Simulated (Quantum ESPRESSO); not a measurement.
Records of electronic-structure calculations.

```
Zr (Zirconium): from the cell to the phonon bands
1.0
     1.74076    1.74076    1.74076
    -1.74076    1.74076    1.74076
    -1.74076   -1.74076    1.74076
Zr
1
Direct
  0.00000 0.00000 0.00000
# method: DFT LDA, scalar-relativistic, plane waves, PseudoDojo norm-conserving pseudopotentials
# program: Quantum ESPRESSO 7.5
# settings of one run: cutoff 77 Ry, 16×16×16 k-mesh, Marzari-Vanderbilt occupations, smearing width 0.02 Ry, response threshold 1.00e-18, 4×4×4 q-mesh
# notes: This is not the structure that Zr takes at ambient pressure and room temperature (hexagonal, No. 194); it is a model or a phase of other conditions. These are harmonic frequencies at zero temperature: anharmonic shifts and linewidths and thermal expansion are left out. In a metal the frequencies hang on the k mesh and the smearing, most of all near Kohn anomalies.
# space group after relaxation: Im-3m
# volume per atom: 21.1 Å³
# q mesh: 4×4×4
# lowest mode on the q mesh (acoustic ones at the zone centre apart): -57.8 cm⁻¹
# imaginary modes on the q mesh: yes
```

Wall times in the study that this comes from, which may hold more runs than are used here (LDA, Zr, 1 atom), on shared hosts:

| program | run | k-mesh | cutoff | q-mesh | hardware | runs | wall time |
| --- | --- | --- | --- | --- | --- | --- | --- |
| Quantum ESPRESSO's pw.x | SCF | 8×8×8 | 77 Ry | – | 4 MPI ranks of Arm Neoverse V1 | 1 | 2.4 s |
| Quantum ESPRESSO's pw.x | cell relaxation | 14×14×14 | 92 Ry | – | 4 MPI ranks of Arm Neoverse V1 | 1 | 48 s |
| Quantum ESPRESSO's pw.x | SCF | 16×16×16 | 77 Ry | – | 4 MPI ranks of Arm Neoverse V1 | 1 | 6.4 s |
| Quantum ESPRESSO's ph.x | phonons by linear response | 16×16×16 | 77 Ry | 4×4×4 | 4 MPI ranks of Arm Neoverse V1 | 1 | 37 min |
| Quantum ESPRESSO's q2r.x | real-space force constants | 16×16×16 | 77 Ry | 4×4×4 | 1 thread of Arm Neoverse V1 | 1 | 0.45 s |
| Quantum ESPRESSO's matdyn.x | phonon dispersion | 16×16×16 | 77 Ry | 4×4×4 | 1 thread of Arm Neoverse V1 | 2 | 0.46 s each |
| Quantum ESPRESSO's matdyn.x | phonon density of states | 16×16×16 | 77 Ry | 4×4×4 | 1 thread of Arm Neoverse V1 | 1 | 3.4 s |

Each time is that of one step. Some steps read the files of earlier runs, which need not all be listed here.

[Host names and launcher messages were left out of these logs when they were recorded.]

[Logs are printed without paths, hosts, clocks, repeated set-up lines and the standing remarks that a program may print on its own settings, such as how far it seeks lower states.]

[Hosts, paths, dates, database ids (printed as entryN), source tags and the programs' standing remarks are cut or masked in the printed files.]
